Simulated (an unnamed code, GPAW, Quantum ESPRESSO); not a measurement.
## Angle-resolved view of monolayer BaC2

How far below the vacuum do the levels of monolayer BaC2 lie, and where along the normal do they sit? Spin–orbit coupling is left out of the bands unless a step names it.

Program: unnamed code, Quantum ESPRESSO 7.5 and GPAW 26.7.0. Level of theory: DFT, LDA, plane-wave PAW, default files, scalar-relativistic, in the first sound run; inputs show where later runs differ. Results are calculated unless marked as measured.

## 1. The structure

The structure is tetragonal, space group I4/mmm (No. 139). Conventional cell: a = 4.407 Å, b = 4.407 Å, c = 7.269 Å, α = 90.00°, β = 90.00°, γ = 90.00°. Ba has 10 C at 3.00 to 3.18 Å nearest. C has 1 C at 1.26 Å and 5 Ba at 3.00 to 3.18 Å nearest. Farther neighbours are not listed.

## 2. The crystal that the slab is cut from

The crystal itself, as given and without relaxation, is the reference for what the surface changes.

File input.yaml:

```yaml
crystal:
  lattice:
    - [-2.203521, 2.203521, 3.634493]
    - [2.203521, -2.203521, 3.634493]
    - [2.203521, 2.203521, -3.634493]
  atoms:
    - { symbol: Ba, position: [0.0, 0.0, 0.0] }
    - { symbol: C, position: [0.412992, 0.412992, 0.0] }
    - { symbol: C, position: [0.587008, 0.587008, 0.0] }
kpoints:
  mp_grid: { grid: [10, 10, 10] }
scf:
  occupations: { method: fermi_dirac, width: 0.02 }
  n_extra_bands: 12
hamiltonian:
  xc: lda
  pseudopotentials: { kind: paw }
output:
  forces: true
  stress: true
  efg: { contact_densities: true }
  dos:
    projected: true
    de: 0.05
    e_range: [-30, 12]
    nscf_kmesh: { grid: [12, 12, 12] }
```

Command:

```bash
$ dft run input.yaml --threads 8 --pin off --max-ram 14336MiB --backend cpu --events-out ev --progress --plain --runs-dir out
```

Numbers of over 12 decimals in the logs are rounded to 6 here.

Output:

```text
scf.n_extra_bands = 12 over 9 filled bands (N_el = 18.0): the run solves 21 bands
Ba: output.efg is read without spin–orbit coupling, which moves field gradients at and beside such atoms by some per cent and up to a factor of two; PAW files take it under magnetization.noncollinear and magnetization.spin_orbit
Engine: dft, aarch64-unknown-linux-gnu
Pseudopotentials: kind: paw
Pseudopotential: Ba, paw, valence charge 10, recommended cutoff 420 eV (normal), Ba.paw
Pseudopotential: C, paw, valence charge 4, recommended cutoff 420 eV (normal), C.paw
Functional definition: SPW92
  exchange = slater_x
  correlation = pw_c
Crystal: 3 atoms, lattice volume = 70.589 Å³
Basis set: ecut = 420 eV, 1373 PW (Γ)
Bands: 21, of which v1, the nominal top of the filled ones, is band 9 counted from 1 (8 counted from 0)
Symmetry: 16 space group operations
Space group: I4/mmm (ITA 139), of the structure as read, at distance tolerance 4.1e-5 Å
k-points: 102 of 1000
Non-local potential: Ba, projectors of the file, l = 0: 3, l = 1: 2, l = 2: 2, l = 3: 2
Non-local potential: C, projectors of the file, l = 0: 2, l = 1: 2, l = 2: 1
PAW form: soft (Blöchl's): semilocal exchange-correlation on the pseudo side does not see the compensation charge
PAW frozen core: Ba, regenerated for the run's functional, and the local potential with it (the file was generated under x = pbe(κ = 0.804, μ = 0.219515), c = pbe(β = 0.066725))
PAW frozen core: C, regenerated for the run's functional, and the local potential with it (the file was generated under x = pbe(κ = 0.804, μ = 0.219515), c = pbe(β = 0.066725))
PAW one-centre angular grid: Ba, 194 points (default); XC on 64 Gauss nodes
PAW one-centre angular grid: C, 110 points (default); XC on 64 Gauss nodes
Initial density: superposition of atomic densities (neutral atoms: chi_scale 0, normalization atom), corrected by the library's trained network
Initial wavefunctions: pseudopotential atomic-orbital guess
Functional: x = slater, c = lda
SCF iter   1: F=—  HF=-6264.871909 eV  |F-HF|=—  |Δ(HF+E_count)|=         —  Δρ=5.13e-3  dr2=1.76e-2  ethr=1.77e-3  ⟨swp⟩=6.9  Hψ=14666  notcnv=0  defer=42
preconditioner: auto → none  [insulator: Δε(μ)=1.420 eV  Ē_g=13.769 eV  σ=0.020 eV  W_gap=1.00  n_scr=14 (ndim 8)  ℏωp=17.7 eV  f_vac=0.004  D(μ)=0.00/eV (n_scr^D=0)  ε∞_Penn≈2.6]
SCF iter   2: F=—  HF=-6264.866190 eV  |F-HF|=—  |Δ(HF+E_count)|=   5.72e-3  Δρ=2.50e-3  dr2=5.09e-3  ethr=9.77e-5  ⟨swp⟩=2.0  Hψ=3345  notcnv=0  defer=634
SCF iter   3: F=—  HF=-6264.864749 eV  |F-HF|=—  |Δ(HF+E_count)|=   1.44e-3  Δρ=7.06e-4  dr2=6.76e-4  ethr=2.83e-5  ⟨swp⟩=2.6  Hψ=2604  notcnv=0  defer=645
SCF iter   4: F=—  HF=-6264.864555 eV  |F-HF|=—  |Δ(HF+E_count)|=   1.93e-4  Δρ=1.74e-4  dr2=3.96e-5  ethr=3.76e-6  ⟨swp⟩=2.0  Hψ=2113  notcnv=0  defer=645
SCF iter   5: F=—  HF=-6264.864541 eV  |F-HF|=—  |Δ(HF+E_count)|=   1.44e-5  Δρ=3.88e-5  dr2=1.75e-6  ethr=2.20e-7  ⟨swp⟩=2.0  Hψ=1923  notcnv=0  defer=645
SCF iter   6: F=—  HF=-6264.864540 eV  |F-HF|=—  |Δ(HF+E_count)|=   5.62e-7  Δρ=1.02e-5  dr2=1.33e-7  ethr=9.73e-9  ⟨swp⟩=2.1  Hψ=1948  notcnv=0  defer=645
SCF iter   7: F=-6264.864540 eV  HF=-6264.864540 eV  |F-HF|=1.86e-10  |Δ(HF+E_count)|=   4.36e-8  Δρ=4.03e-7  dr2=2.23e-10  ethr=5.56e-10  ⟨swp⟩=9.7  Hψ=12756  notcnv=0
SCF 1 converged in 7 iterations: F = -6264.864540 eV  dr2 = 2.23e-10
  greatest PAW one-centre occupation: 0.956 electrons in one spin orbital (limit 2), on the Ba atom at site 0 (counted from 0), in its partial waves of l = 0
NSCF: frozen V_eff on 163 k-points
SCF converged after 7 iterations
Free energy (F): -6264.864540 eV
Harris-Foulkes:  -6264.864540 eV  (|F-HF|=1.86e-10)
Internal energy: -6264.864540 eV  (E = F + TS)
E sigma→0 (E₀):  -6264.864540 eV
Fermi energy:    5.098575 eV
--- Per-component energies (eV) ---
  E_band       = -76.822035
  E_kinetic    = 338.690222
  E_local      = -589.254513  (includes V_loc(G=0)·N_el)
  E_nonlocal   = 117.762990
  E_hartree    = 179.292891
  E_xc         = -259.257080
  E_vxc        = -250.412718  (∫ρ·V_xc dr)
  E_paw        = -5239.993979  (= ΣΔE_a)
  E_vpaw       = -52.193821  (= ΣTr[D̂ρ^β])
  E_aug_tail   = 0.000015  (compensation charges beyond the density's cutoff)
  E_ewald      = -812.513267
  E_core_change = 0.408181  (= ΣΔE_core)
  E_smearing   = -0.000000  (= −TS)
  E_closure    = -0.000000  (closes the sum)
  Σ components = -6264.864540   (vs F -6264.864540, Δ=0.00e0)
--- Forces (eV/Å), atoms counted from 1 ---
  atom   1  Ba     0.00000000     0.00000000     0.00000000
  atom   2  C      0.00000000    -0.00000000     0.59465314
  atom   3  C     -0.00000000    -0.00000000    -0.59465314
  max |Σ_I F_I| component: 1.11e-16 eV/Å
--- Stress (GPa, compression-positive) ---
       -3.545237       0.000000       0.000000
        0.000000      -3.545237      -0.000000
        0.000000       0.000000      -5.498451
  P = ⅓ Tr σ = -4.1963 GPa (-41.963 kbar)
--- PAW observables at the nuclei: V_zz in 10²¹ V/m², potentials from the cell's mean, atoms counted from 1 ---
  atom   1  Ba V_zz =    -8.175914   η = 0.0000   by run symmetry: allowed
            electrostatic potential = -9620.556446 V   contact ρ = 2057495.215173 e/Å³
  atom   2  C  V_zz =    -6.842321   η = 0.0000   by run symmetry: allowed
            electrostatic potential = -415.273389 V   contact ρ = 854.390565 e/Å³
  atom   3  C  V_zz =    -6.842321   η = 0.0000   by run symmetry: allowed
            electrostatic potential = -415.273389 V   contact ρ = 854.390565 e/Å³
--- Band table (eV; the first three rows and the last of 102) ---
  k-point 0: bands = [... 5 lower, 1.9242, 2.6221, 3.4654, 3.4654, 7.5213, 7.5213, 8.0571, 9.0011, ... 8 higher]
  k-point 1: bands = [... 5 lower, 1.8832, 2.5730, 3.3000, 3.4382, 7.2693, 7.8498, 8.3702, 9.3224, ... 8 higher]
  k-point 2: bands = [... 5 lower, 1.8098, 2.4187, 3.2363, 3.3972, 6.7478, 8.7459, 9.2174, 9.8037, ... 8 higher]
  k-point 101: bands = [... 5 lower, 1.5006, 3.3283, 3.3283, 4.1076, 6.9825, 10.1433, 10.7290, 10.7290, ... 8 higher]
```

Elapsed: 5.7 s, on 8 threads of Arm Neoverse N1, shared host; peak memory 0.53 GiB; 35 s of CPU time.

In the SCF lines HF is the Harris–Foulkes energy and dr2 the Hartree energy of the density residual, in eV; the loop may stop once dr2 is under the threshold and the program's other checks hold. Hψ counts applications of the Hamiltonian.

This step gave:

| Property | Result |
| --- | --- |
| free energy | -6264.8645 eV |
| Fermi energy | 5.099 eV |
| symmetry operations | 16 |
| pressure | -4.196 GPa |
| gap on the k-mesh | 1.498 eV |
| zero of energy | valence-band maximum |
| share of occupied states in no projected shell | 0.013 of the occupied states in the window |

The DOS has structure finer than the step of the table below, so its rows give means over 1 eV, whole bins alone (the curve runs from -27.4 to 8.86 eV). Peaks (eV: height): total -25.9: 20, -11.0: 20.0, -10.6: 5.90, 7.9: 5.63; C 2p -3.1: 1.71, -1.2: 4.79, 0.0: 2.99, 5.1: 1.08; Ba 5p -11.0: 19.4; C 2s -12.2: 2.51, -10.6: 1.17, -3.1: 1.63, 0.0: 0.917; Ba 6s -3.1: 0.282, 6.0: 0.436, 7.9: 0.479, 8.4: 0.410.

* holds the states left over by the projection beside any projected weight of its own. The DOS by E, zero at the valence-band maximum; means over each step; 7 of 8 lines; values in states/eV/cell:

```
E (eV)   total    C 2p   Ba 5p     C 2s    Ba 6s   Ba 5d*    Ba 6p
   -26    2.00  0.0357  3.0e-5  0.00238   0.0222        0        0
   -25       0       0       0        0        0        0        0
   -24       0       0       0        0        0        0        0
   -23       0       0       0        0        0        0        0
   -22       0       0       0        0        0        0        0
   -21       0       0       0        0        0        0        0
   -20       0       0       0        0        0        0        0
   -19       0       0       0        0        0        0        0
   -18       0       0       0        0        0        0        0
   -17       0       0       0        0        0        0        0
   -16       0       0       0        0        0        0        0
   -15       0       0       0        0        0        0        0
   -14       0       0       0        0        0        0        0
   -13   0.164  0.0243  0.0548   0.0811  0.00373        0        0
   -12    1.84   0.303   0.484    0.964   0.0780   4.5e-4        0
   -11    5.72   0.286    5.09    0.329  0.00787  0.00639        0
   -10   0.282  0.0298   0.186   0.0652   1.3e-4  0.00133        0
    -9       0       0       0        0        0        0        0
    -8       0       0       0        0        0        0        0
    -7       0       0       0        0        0        0        0
    -6       0       0       0        0        0        0        0
    -5       0       0       0        0        0        0        0
    -4       0       0       0        0        0        0        0
    -3    1.97   0.897       0    0.896    0.101   0.0372   0.0389
    -2    1.66    1.45       0   0.0480    0.104   0.0367   0.0188
    -1    2.92    2.61       0   0.0834   0.0822   0.0670   0.0791
     0    1.45   0.966       0    0.291   0.0770   0.0844   0.0272
     1  9.5e-4  5.4e-4       0        0        0   4.0e-4        0
     2   0.320   0.178       0  0.00179   6.3e-4    0.140   4.5e-5
     3   0.987   0.449       0  0.00788  0.00500    0.525   3.7e-4
     4    1.44   0.579       0   0.0114   0.0182    0.829   9.4e-4
     5    1.97   0.804       0   0.0331    0.115     1.02  0.00262
     6    2.43   0.519       0   0.0646    0.331     1.51  0.00431
     7    3.10   0.338       0   0.0498    0.194     2.52  0.00263
     8    4.67   0.519       0    0.171    0.359     3.62  0.00377
```

This run's widths, added to any smearing of the DOS itself: Gaussian 0.45 eV, Lorentzian 0.05 eV plus 0.05 an eV of depth. Table of intensity by binding energy, zero at the valence-band maximum; values in % of the maximum within 13 eV:

```
binding energy (eV)  21.2 eV  40.8 eV  1486.7 eV  2150 eV  9251.7 eV
                 -1    0.695    0.824      0.165    0.152      0.144
                  0     36.9     40.3       3.56     2.66       1.26
                  1     73.0     73.4       1.85     1.37      0.807
                  2     35.7     36.6       1.47     1.16      0.856
                  3     33.9     45.5       6.78     4.96       2.21
                  4     1.55     2.20      0.572    0.502      0.414
                  5    0.432    0.843      0.492    0.474      0.464
                  6    0.220    0.719      0.644    0.633      0.635
                  7    0.136    0.867      0.965    0.955      0.960
                  8   0.0930     1.35       1.68     1.66       1.67
                  9   0.0679     2.88       3.78     3.75       3.74
                 10        -     13.2       17.4     17.3       17.1
                 11        -     65.8       99.0     99.0       99.0
                 12        -     29.8       26.0     25.0       23.5
                 13        -     9.71       7.87     7.51       7.01
                 14        -     2.30       2.32     2.26       2.22
                 15        -     1.09       1.22     1.20       1.23
                 16        -    0.650      0.802    0.794      0.853
                 17        -    0.438      0.607    0.604      0.691
                 18        -    0.320      0.515    0.517      0.634
                 19        -    0.249      0.488    0.494      0.653
                 20        -    0.204      0.518    0.528      0.748
                 21        -    0.178      0.618    0.636      0.956
                 22        -    0.169      0.846    0.875       1.38
                 23        -    0.186       1.37     1.43       2.32
                 24        -    0.270       2.85     2.97       4.93
                 25        -    0.668       9.01     9.40       15.7
                 26        -     1.59       23.0     24.0       40.3
                 27        -    0.550       7.49     7.81       13.1
```

Maxima picked by a test of local sharpness, so broad peaks and shoulders can be missing; peaks within 0.45 eV of a curve's cut are left out. Valence peaks, by row:

```
photon energy (eV)  binding energy (eV)  height (% of the maximum within 13 eV)  main shell  its share (%)
              21.2                2.961                                   34.51        C 2p          80.51
              21.2                1.311                                     100        C 2p          97.73
              21.2               0.2114                                   49.33        C 2p          87.88
              40.8                12.21                                   31.55        C 2s          43.62
              40.8                11.01                                   66.24       Ba 5p          83.42
              40.8                2.961                                   46.28        C 2p          60.25
              40.8                1.311                                     100        C 2p          98.03
              40.8               0.2114                                   53.56        C 2p          81.22
              1487                25.91                                   23.25       Ba 5s          99.55
              1487                11.01                                     100       Ba 5p          98.22
              1487                2.961                                   6.887        C 2s          83.74
              1487               0.2114                                   4.687        C 2s          58.05
              2150                25.91                                   24.26       Ba 5s          99.58
              2150                11.01                                     100       Ba 5p          98.72
              2150                2.961                                   5.034        C 2s          81.01
              9252                25.91                                    40.7       Ba 5s          99.72
              9252                11.01                                     100       Ba 5p          99.47
```

The spectra weight each projected shell by its atomic cross section (Dirac–Hartree–Slater) and angular factor, for unpolarised light with the analyser at 54.7° from the beam. Broadening, on top of any smearing of the DOS itself: a Gaussian of 0.45 eV and a Lorentzian of 0.05 eV plus 0.05 times the binding energy (full widths), Fermi edge at 300 K. Curves are cut 10 eV under the photon energy, above any shell that the free atom's threshold puts out of reach, or at the lower edge of the window: 10 eV at 21.2 eV, 27.5 eV at 40.8 eV, 27.5 eV at 1486.7 eV, 27.5 eV at 2150 eV and 27.5 eV at 9251.7 eV. Dipole terms alone, which is rough above 3 keV; no background, satellites or final-state effects.

Share of each shell in the spectrum's area (%), by photon energy:

```
 shell  21.2 eV  40.8 eV  1486.7 eV  2150 eV  9251.7 eV
 Ba 5s      0.0      0.7       22.4     23.6       35.3
 Ba 5p      0.0     26.2       68.1     69.4       62.1
  C 2s      4.4     15.6        7.4      5.3        1.6
  C 2p     92.4     56.5        0.6      0.3        0.0
Ba 5d*      3.1      0.8        0.9      0.7        0.2
```

Cross sections used, in Mb an electron:

```
 shell  21.2 eV  40.8 eV  1486.7 eV  2150 eV  9251.7 eV
 Ba 5s        -    0.039     0.0014   7.4e-4     4.4e-5
 Ba 5p        -     0.44     0.0014   6.8e-4     2.4e-5
  C 2s     0.58     0.56     3.1e-4   1.1e-4     1.3e-6
  C 2p      2.7     0.84     9.8e-6   2.3e-6     6.5e-9
Ba 5d*      2.4     0.35     4.6e-4   1.8e-4     1.8e-6
```

(Part 1 of 8 ends here.)

[Logs are printed without paths, hosts, clocks, repeated set-up lines and the standing remarks that a program may print on its own settings, such as how far it seeks lower states.]

[Hosts, paths, dates, database ids (printed as entryN), source tags and the programs' standing remarks are cut or masked in the printed files.]

[Maps of the electrostatic potential energy from the unnamed code leave out the sawtooth potential of an applied field or a dipole correction, so their vacuum need not be flat; work functions include it.]
